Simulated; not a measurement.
# Optical response of a layer of SrGe2N2 (model structure), part 2 of 2

Aim: how much light one layer of SrGe2N2 (model structure) absorbs, and at which energies. The cell was made here by substitution or stacking, whether or not such a phase is known.

DFT, PBE, plane-wave PAW, default files, scalar-relativistic, independent-particle optical response without local fields.

So far: The structure; Relaxation.

## 3. Ground state and bands

The self-consistent density comes first; it also tells whether there is a gap, which decides the occupations and the need for a Drude term.

This step: DFT, PBE, plane-wave PAW, default files, scalar-relativistic, ground state.

The cell differs from the one that the last finished run ended in (c 34.551 → 20.660 Å).

The input, input.yaml:

```yaml
crystal:
  lattice:
    - [3.2843628751, 5.7e-09, 0.0]
    - [-1.6421814425, 2.8443416822, 0.0]
    - [0.0, 0.0, 20.66]
  atoms:
    - { symbol: Sr, position: [0.6666666667, 0.3333333333, 0.5] }
    - { symbol: Ge, position: [0.0, 0.0, 0.363083812] }
    - { symbol: Ge, position: [0.3333333333, 0.6666666667, 0.636916188] }
    - { symbol: "N", position: [0.0, 0.0, 0.584407828] }
    - { symbol: "N", position: [0.3333333333, 0.6666666667, 0.415592172] }
kpoints:
  mp_grid: { grid: [9, 9, 1] }
  band_path:
    path:
      - [0.0, 0.0, 0.0]
      - [0.5, 0.0, 0.0]
      - [0.33333333, 0.33333333, 0.0]
      - [0.0, 0.0, 0.0]
    npoints: 20
scf:
  occupations: { method: fermi_dirac, width: 0.05 }
  n_extra_bands: 9
hamiltonian:
  xc: pbe
  pseudopotentials: { kind: paw }
output:
  forces: true
  stress: true
  populations: true
  write_bands: true
  write_density: true
  write_potential: true
  elf: true
  volumetric_format: npy
```

Run with:

```bash
dft run input.yaml --threads 4 --pin off --max-ram 8192MiB --backend cpu --events-out ev --progress --plain --runs-dir out
```

Numbers of over 12 decimals in the logs are rounded to 6 here.

The program printed:

```text
[...]
Crystal: 5 atoms, lattice volume = 193.003 Å³
Basis set: ecut = 420 eV, 3837 PW (Γ), exchange–correlation on 48×48×288 points (8 copies of the dense FFT grid, shifted against one another)
Bands: 33, of which v1, the nominal top of the filled ones, is band 24 counted from 1 (23 counted from 0)
Symmetry: 12 space group operations
[...]
k-points: 12 of 81
[...]
SCF iter   1: F=—  HF=-12902.531543 eV  |F-HF|=—  |Δ(HF+E_count)|=         —  Δρ=2.98e-3  dr2=4.51e-2  ethr=1.77e-3  ⟨swp⟩=12.2  Hψ=2646  notcnv=0  defer=6
[...]
SCF iter   9: F=-12902.518790 eV  HF=-12902.518790 eV  |F-HF|=8.22e-10  |Δ(HF+E_count)|=   8.10e-8  Δρ=6.29e-7  dr2=1.22e-9  ethr=3.22e-11  ⟨swp⟩=12.2  Hψ=2700  notcnv=0
SCF 1 converged in 9 iterations: F = -12902.518790 eV  dr2 = 1.22e-9
[...]
NSCF: frozen V_eff on 61 k-points
WARN: The output density's exchange-correlation potential varies sharply where the density is thin. Do not read a vacuum level from v_tot or v_xc, or from such a field of the output density. On a cell that repeats whose density bears no net charge and no dipole along the vacuum's axis use v_es (v_loc + v_h of the components); under efield.dipole_correction with no amplitude use v_es + v_field, which holds any externa [...]
SCF converged after 9 iterations
an eigenvalue changed by more than its tolerance at an iteration that met the thresholds in force, so the SCF went on 1 time: the last check found none over its tolerance
Free energy (F): -12902.518790 eV
[...]
Internal energy: -12902.518790 eV  (E = F + TS)
E sigma→0 (E₀):  -12902.518790 eV
Fermi energy:    1.498054 eV
[...]
--- Forces (eV/Å), atoms counted from 1 ---
  atom   1  Sr     0.00000000     0.00000000     0.00000000
  atom   2  Ge    -0.00000000    -0.00000000    -0.00068863
  atom   3  Ge     0.00000000     0.00000000     0.00068863
  atom   4  N      0.00000000     0.00000000     0.00054740
  atom   5  N     -0.00000000    -0.00000000    -0.00054740
  max |Σ_I F_I| component: 2.31e-18 eV/Å
--- Stress (GPa, compression-positive) ---
       -0.013636       0.000000      -0.000000
       -0.000000      -0.013636       0.000000
       -0.000000      -0.000000       0.004395
  P = ⅓ Tr σ = -0.0076 GPa (-0.076 kbar)
--- Band table (eV; the first three rows and the last of 12) ---
  k-point 0: bands = [... 20 lower, -0.7222, -0.4048, -0.4048, 0.6850, 2.6366, 3.0015, 4.0018, 5.9577, ... 5 higher]
  k-point 1: bands = [... 20 lower, -0.8837, -0.5769, -0.2240, 0.5534, 3.2704, 3.4444, 4.1986, 5.5026, ... 5 higher]
  k-point 2: bands = [... 20 lower, -1.2060, -0.9203, -0.0201, 0.4452, 3.5488, 3.9676, 4.5460, 5.2009, ... 5 higher]
  k-point 11: bands = [... 20 lower, -1.9809, -1.9809, 0.0733, 0.0733, 3.6533, 3.9343, 5.0731, 5.0731, ... 5 higher]
--- Löwdin populations: 5 sites ---
  site symbol       q [e]
     0     Sr      8.3490
     1     Ge     13.6027
     2     Ge     13.6027
     3      N      6.0136
     4      N      6.0136
  spilling = 0.008717 (of n_electrons = 48.000000)
```

Run time: 3.3 s. Hardware: 4 threads of Arm Neoverse V2, shared host; peak memory 0.56 GiB.

Reading the cycles: dr2 is the Hartree energy of the density residual (eV), the measure of convergence; HF is the Harris–Foulkes estimate of the energy, which meets the free energy F at convergence.

This step gave:

- free energy: -12902.5188 eV
- Fermi energy: 1.498 eV
- gap by band count: 1.687 eV
- electrons: 48
- symmetry operations: 12
- gap on the path: 1.621 eV
- least direct gap on the path: 1.934 eV

There is a gap, 1.62 eV on the path, so no carriers' term is needed.

The electronic bands at the labelled points (eV, zero at the Fermi level; v1 is the highest filled band, c1 the lowest empty one):

```csv
point,v4,v3,v2,v1,c1,c2,c3,c4
Γ,-2.22,-1.90,-1.90,-0.81,1.14,1.50,2.50,4.46
halfway,-2.80,-2.50,-1.55,-1.00,1.88,2.43,2.98,3.80
M,-3.35,-2.93,-1.98,-1.13,0.81,1.54,1.78,4.50
halfway,-3.88,-3.12,-1.63,-1.34,1.89,1.89,2.32,4.50
K,-3.48,-3.48,-1.43,-1.43,2.15,2.44,3.58,3.58
halfway,-3.25,-3.04,-1.30,-1.20,2.72,2.73,3.22,3.26
Γ,-2.22,-1.90,-1.90,-0.81,1.14,1.50,2.50,4.46
```

Electrostatic potential energy in the ca plane at fractional y = 0.667, with atoms of Ge and N within 0.2 Å of it. With pseudopotentials it is smooth inside the atoms' cores, unlike the true potential.

Ten even steps from '0' (-34 eV) to '9' (6 eV), each cell a mean:
```
99999999999999986678888655688888889999999999
99999999999999976578887655688889999999999999
99999999999999987778888766788888788999999999
99999999999999998887788877788875346899999999
99999999999999999961148888888851003799999999
99999999999999999840018988888740001699999999
99999999999999999950028888888840002699999999
99999999999999998885478887888863124899999999
99999999999999987788888766788887668999999999
```
Atoms in or near the plane, at fractional coordinates: Ge at (0.64, 0.33), N at (0.42, 0.33).

ELF in the ca plane at fractional y = 0.667, with atoms of Ge and N within 0.2 Å of it. It is the smooth field of the valence electrons, not physical close to the nuclei.

Ten even steps from '0' (0.00) to '9' (0.93), each cell a mean:
```
00000000000000125776432221147621465422221000
00000000000000136786432210157631466421110000
00000000000000014665433442135521355333443210
00000000000000001233336776312211233334688741
00000000000000000011258778731000122212589974
00000000000000000000268348851000122100489986
00000000000000000000258558841000122101589985
00000000000000000122247888511001233224689863
00000000000000012454334664113311354334676420
```
Atoms in or near the plane, at fractional coordinates: Ge at (0.64, 0.33), N at (0.42, 0.33).

## 4. Spectrum

With the density converged, the vertical transitions are summed over the zone.

This step: DFT, PBE, plane-wave PAW, default files, scalar-relativistic, independent-particle optical response without local fields.

input.yaml, the sections that differ from step 3:

```yaml
kpoints:
  mp_grid: { grid: [9, 9, 1] }
scf:
  occupations: { method: fixed }
output:
  optics:
    e_range: [0, 15]
    de: 0.05
    sigma: 0.15
    nscf_kmesh: { grid: [15, 15, 1] }
    bands: { spectra_wanted_up_to: 15 }
# crystal, hamiltonian: as in step 3
```

The program printed:

```text
[...]
Crystal: 5 atoms, lattice volume = 193.003 Å³
Basis set: ecut = 420 eV, 3837 PW (Γ)
Bands: 29, of which v1, the nominal top of the filled ones, is band 24 counted from 1 (23 counted from 0)
Symmetry: 12 space group operations
[...]
k-points: 12 of 81
[...]
SCF iter   1: F=—  HF=-12902.530786 eV  |F-HF|=—  |Δ(HF+E_count)|=         —  Δρ=3.17e-3  dr2=6.24e-2  ethr=1.77e-3  ⟨swp⟩=6.2  Hψ=1645  notcnv=0  defer=35
[...]
SCF iter  11: F=-12902.518761 eV  HF=-12902.518761 eV  |F-HF|=2.73e-11  |Δ(HF+E_count)|=  6.55e-11  Δρ=1.91e-8  dr2=2.10e-12  ethr=1.00e-12  ⟨swp⟩=14.7  Hψ=1919  notcnv=0
SCF 1 converged in 11 iterations: F = -12902.518761 eV  dr2 = 2.10e-12
[...]
output.optics: what the bands over the 72 summed would add to eps1, eps2 and the energy-loss function is held between a lower and an upper bound (8 Lanczos steps). eps1, eps2 and their loss function (loss_summed_bands) are given on every row as the summed bands alone make them. Along an axis, on a row where the two bounds hold the loss function to about 1 % of the greater of itself and 0.5 % of |1/eps|, its cell (loss_completed) is given, with the completed eps1 and eps2 that it is formed of (a cell that is left empty reads nan in the table and null in the record). The two bounds hold it so along every axis on all 301 rows up to 15.000 eV. [rest of the remark cut]
SCF converged after 11 iterations
Free energy (F): -12902.518761 eV
[...]
Internal energy: -12902.518761 eV  (E = F + TS)
E sigma→0 (E₀):  -12902.518761 eV
Fermi energy:    0.685026 eV
[...]
--- Band table (eV; the first three rows and the last of 12) ---
  k-point 0: bands = [... 20 lower, -0.7222, -0.4048, -0.4048, 0.6850, 2.6367, 3.0016, 4.0018, 5.9549, ... 1 higher]
  k-point 1: bands = [... 20 lower, -0.8837, -0.5768, -0.2239, 0.5534, 3.2705, 3.4445, 4.1986, 5.5029, ... 1 higher]
  k-point 2: bands = [... 20 lower, -1.2060, -0.9203, -0.0201, 0.4452, 3.5489, 3.9677, 4.5461, 5.2011, ... 1 higher]
  k-point 11: bands = [... 20 lower, -1.9808, -1.9808, 0.0734, 0.0734, 3.6533, 3.9344, 5.0732, 5.0732, ... 1 higher]
```

Wall time 23 s (4 threads); peak memory 1.2 GiB.

This step gave:

* static polarisability along x: 6.021 Å
* onset (0.5 % absorbance, or the direct gap if higher): 2.523 eV
* strongest absorbance peak: 4.962 eV
* peak absorbance: 26.11 %
* least direct gap on the mesh: 1.952 eV
* bands summed: 72
* spectra valid up to: 21.57 eV
* program's estimate of the k-sum error in Im epsilon: 0.09 %
* electrons in the f-sum: 23.95

The absorbance of the free sheet, E ∥ x or y has structure finer than the step of the table below, so its rows give means over 0.5 eV, whole bins alone (the curve runs from 0 to 15 eV). Peaks (eV: height): 3.85: 22.3, 4.95: 26.1, 5.80: 25.2, 6.60: 23.7.

Table of absorbance of the free sheet, E ∥ x or y by photon energy; means over each step:

```csv
photon energy (eV),"absorbance of the free sheet, E ∥ x or y (%)"
1.5,0.00105
2.0,0.139
2.5,0.887
3.0,9.24
3.5,19.9
4.0,20.5
4.5,17.5
5.0,24.2
5.5,22.9
6.0,20.7
6.5,19.7
7.0,15.4
7.5,14.5
8.0,11.3
8.5,9.71
9.0,8.62
9.5,9.80
10.0,8.72
10.5,5.70
11.0,4.32
11.5,4.63
12.0,5.02
12.5,4.95
13.0,5.38
13.5,4.18
14.0,4.63
14.5,4.14
```

The Im polarisability per area, E ∥ x or y has structure finer than the step of the table below, so its rows give means over 0.5 eV, whole bins alone (the curve runs from 0 to 15 eV). Peaks (eV: height): 3.50: 12.5, 4.95: 11.6, 6.60: 7.62.

Im polarisability per area, E ∥ x or y against photon energy; means over each step:

photon energy (eV), Im polarisability per area, E ∥ x or y (Å) and a bar:
```
      1.5        0.0 
      2.0        0.1 
      2.5        0.5 #
      3.0        5.4 ##############
      3.5       11.4 ##############################
      4.0       10.4 ###########################
      4.5        7.5 ####################
      5.0       10.3 ###########################
      5.5        8.7 #######################
      6.0        7.1 ###################
      6.5        6.1 ################
      7.0        4.2 ###########
      7.5        3.6 #########
      8.0        2.5 #######
      8.5        2.0 #####
      9.0        1.7 ####
      9.5        1.8 #####
     10.0        1.5 ####
     10.5        0.9 ##
     11.0        0.6 ##
     11.5        0.7 ##
     12.0        0.7 ##
     12.5        0.7 ##
     13.0        0.7 ##
     13.5        0.5 #
     14.0        0.5 #
     14.5        0.5 #
```

Re polarisability per area, E ∥ x or y against photon energy:

```csv
photon energy (eV),"Re polarisability per area, E ∥ x or y (Å)"
0.0,6.02
0.5,6.10
1.0,6.36
1.5,6.88
2.0,7.86
2.5,10.1
3.0,12.7
3.5,8.86
4.0,2.04
4.5,2.55
5.0,1.17
5.5,-0.315
6.0,-4.19
6.5,-0.976
7.0,-3.01
7.5,-2.80
8.0,-2.86
8.5,-2.64
9.0,-1.83
9.5,-1.72
10.0,-2.08
10.5,-1.88
11.0,-1.43
11.5,-1.07
12.0,-0.944
12.5,-0.829
13.0,-0.946
13.5,-0.741
14.0,-0.615
14.5,-0.513
15.0,-0.387
```

## 5. Static response with local fields

Perturbation theory gives the static response with local fields and the functional's kernel, and it needs no empty bands.

This step: DFT, PBE, plane-wave PAW, default files, scalar-relativistic, static field response by perturbation theory with local fields.

input.yaml, the sections that differ from step 4:

```yaml
crystal:
  lattice:
    - [3.2843628751, 5.7e-09, 0.0]
    - [-1.6421814425, 2.8443416822, 0.0]
    - [0.0, 0.0, 20.66]
  atoms:
    - { symbol: Sr, position: [0.6666666667, 0.3333333333, 0.5] }
    - { symbol: Ge, position: [0.0, 0.0, 0.363083812] }
    - { symbol: Ge, position: [0.3333333333, 0.6666666667, 0.636916188] }
    - { symbol: "N", position: [0.0, 0.0, 0.584407828] }
    - { symbol: "N", position: [0.3333333333, 0.6666666667, 0.415592172] }
  periodic: [true, true, false]
dielectric: {}
# kpoints, scf, hamiltonian: as in step 4
# output: removed
```

The program printed:

```text
[...]
Warning: crystal.symmetry: narrowed to the stabiliser of the run's FFT grids — unitary ops 12 → 6. A dielectric: run reduces its k-points by its symmetry operations and, unless it solves one direction alone, fills in the field directions that it does not solve by them, which is exact only for operations that map its FFT grids onto themselves: under any other, a row that it fills in would bear another direction's share of the grids' error, or an atom's Born charges a like atom's. Excluded: 6 operations. The run can therefore solve more perturbations, solve them on more k-points, or both, and cost more. [rest of the remark cut]
[...]
Crystal: 5 atoms, lattice volume = 328.037 Å³
Basis set: ecut = 420 eV, 6537 PW (Γ), exchange–correlation on 48×48×480 points (8 copies of the dense FFT grid, shifted against one another)
Bands: 29, of which v1, the nominal top of the filled ones, is band 24 counted from 1 (23 counted from 0)
Symmetry: 12 space group operations
k-points: 25 of 81 (irreducible under 2 space group operations, time reversal used)
[...]
SCF iter   1: F=—  HF=-12902.531433 eV  |F-HF|=—  |Δ(HF+E_count)|=         —  Δρ=2.42e-3  dr2=6.03e-2  ethr=1.77e-3  ⟨swp⟩=9.3  Hψ=4332  notcnv=0  defer=70
[...]
SCF iter  10: F=-12902.518843 eV  HF=-12902.518843 eV  |F-HF|=3.06e-10  |Δ(HF+E_count)|=   7.54e-9  Δρ=8.17e-8  dr2=2.44e-11  ethr=1.00e-12  ⟨swp⟩=20.7  Hψ=6116  notcnv=0
SCF 1 converged in 10 iterations: F = -12902.518843 eV  dr2 = 2.44e-11
[...]
DFPT response loops at Γ: preconditioner auto → none (the input reference at scf.mixing.eps_inf says where Resta's filter doesn't serve); β = 0.50; Broyden in place of MSR1
── the response to a field inside a basis, on 10×10×1 k-points: an SCF that follows is theirs, and a resumed run solves both again ──
Bands: 25, of which v1, the nominal top of the filled ones, is band 24 counted from 1 (23 counted from 0)
k-points: 30 of 100 (irreducible under 2 space group operations, time reversal used)
[...]
Eigensolver: Dense (30 Hₖ)
SCF iter   1: F=—  HF=-12902.500127 eV  |F-HF|=—  |Δ(HF+E_count)|=         —  Δρ=1.01e-4  dr2=8.52e-6  ethr=1.00e-1
[...]
SCF iter   5: F=-12902.500134 eV  HF=-12902.500134 eV  |F-HF|=5.02e-9  |Δ(HF+E_count)|=   1.09e-8  Δρ=2.39e-6  dr2=1.11e-8  ethr=8.06e-10
SCF 1 converged in 5 iterations: F = -12902.500134 eV  dr2 = 1.11e-8
[...]
SCF converged after 10 iterations
Free energy (F): -12902.518843 eV
[...]
Internal energy: -12902.518843 eV  (E = F + TS)
E sigma→0 (E₀):  -12902.518843 eV
Fermi energy:    -5.614448 eV
[...]
--- Band table (eV; the first three rows and the last of 25) ---
  k-point 0: bands = [... 20 lower, -7.0216, -6.7043, -6.7043, -5.6144, -3.6627, -3.2979, -2.2975, -0.2811, ... 1 higher]
  k-point 1: bands = [... 20 lower, -7.1831, -6.8762, -6.5233, -5.7460, -3.0289, -2.8550, -2.1008, -0.7996, ... 1 higher]
  k-point 2: bands = [... 20 lower, -7.5054, -7.2197, -6.3194, -5.8542, -2.7505, -2.3317, -1.7534, -1.0989, ... 1 higher]
  k-point 24: bands = [... 20 lower, -8.6137, -8.2181, -6.1208, -6.1165, -2.3575, -2.1791, -1.8777, -1.3764, ... 1 higher]
--- Dielectric response (ions clamped): 3 representative field directions + reference, inside a basis on a mesh of 100 k-points (Σ response iterations 21) ---
  ε∞ (high-frequency dielectric tensor):
        3.025841     0.000000    -0.000000
        0.000000     3.025841    -0.000000
       -0.000000    -0.000000     1.226003
  α∞ (the layer's polarisability for a field applied outside it; Å, Gaussian; ε∞ is over the cell's 35.115 Å):
        5.660895     0.000000    -0.000000
        0.000000     5.660895    -0.000000
       -0.000000    -0.000000     0.631529
  Born effective charges Z* (e; rows j = field, columns β = displacement):
    site 0:
         2.09026    0.00000   -0.00000
         0.00000    2.09026    0.00000
         0.00000    0.00000    0.40344
    site 1:
         2.46237    0.00000    0.00000
         0.00000    2.46237   -0.00000
         0.00000   -0.00000    0.15306
    site 2:
         2.46237    0.00000    0.00000
         0.00000    2.46237   -0.00000
         0.00000   -0.00000    0.15306
    site 3:
        -3.50750   -0.00000    0.00000
        -0.00000   -3.50750    0.00000
        -0.00000    0.00000   -0.35478
    site 4:
        -3.50750   -0.00000    0.00000
        -0.00000   -3.50750    0.00000
        -0.00000    0.00000   -0.35478
  Z* charge neutrality: 8.680e-3 e pre-enforcement
  solved inside a basis spanned on kpoints, on 10×10×1 k-points, its susceptibility summed on 14×14×1: ε∞ is read to err by 1.3e-2, Z* by 2.0e-2 e (field_mesh: kpoints solves on kpoints); Z* is corrected for what the basis lacks
```

Wall time 51 s (4 threads); peak memory 1.6 GiB; 3.2 min of CPU time.

Numbers from this step:

```
static polarisability along x : 5.661 Å
```

Polarisability per area with local fields (Å):

```
5.66 0.00 0.00
0.00 5.66 0.00
0.00 0.00 0.63
```

Diagonal elements. Born, by row:

```csv
atom,Z*xx (e),Z*yy (e),Z*zz (e)
Sr1,2.09,2.09,0.403
Ge2,2.462,2.462,0.153
Ge3,2.462,2.462,0.153
N4,-3.507,-3.507,-0.355
N5,-3.507,-3.507,-0.355
```

The principal values of the polarisability per area with local fields are 0.63, 5.66 and 5.66 Å.

## 6. Outcome

```
gap on the path                                                   : 1.62 eV
least direct gap on the path                                      : 1.93 eV
static polarisability along x                                     : 6.02 Å
onset (0.5 % absorbance, or the direct gap if higher)             : 2.52 eV
strongest absorbance peak                                         : 4.96 eV
peak absorbance                                                   : 26.1 %
static polarisability along x (static response with local fields) : 5.66 Å
```

**Reading.** At this level (PBE, independent particles) the SrGe2N2 sheet has a static in-plane polarisability of 6.02 Å (5.66 Å with local fields) and absorbs 0.2 % of green light at normal incidence. The gap is indirect (1.62 eV), so absorption without phonons can begin only at the direct gap of 1.93 eV. The absorbance passes 0.5 % only at 2.52 eV, 0.57 eV above the least direct gap: the lowest transitions are weak or forbidden for this polarisation, or few states take part. In the base run the highest peak of the absorbance is 26.1 % of normally incident light, at 4.96 eV (E ∥ x, up to 15 eV). With local fields and the functional's kernel the static response is 5.66 against 6.02 for independent particles (-6 %). In the base spectrum excitons and phonon-assisted transitions are missing, and so are local fields; PBE gaps are as a rule too small, which pulls the onset down and the polarisability up. In the base run ε includes the program's bounded estimate of what the bands above those summed add. In the base run the cell is 20.7 Å high, and the in-plane polarisability is (ε − 1) times that height over 4π; a run in another cell uses its own height.

[Logs are printed without paths, hosts, clocks, repeated set-up lines and the standing remarks that a program may print on its own settings, such as how far it seeks lower states.]

[Hosts, paths, dates, database ids (printed as entryN), source tags and the programs' standing remarks are cut or masked in the printed files.]
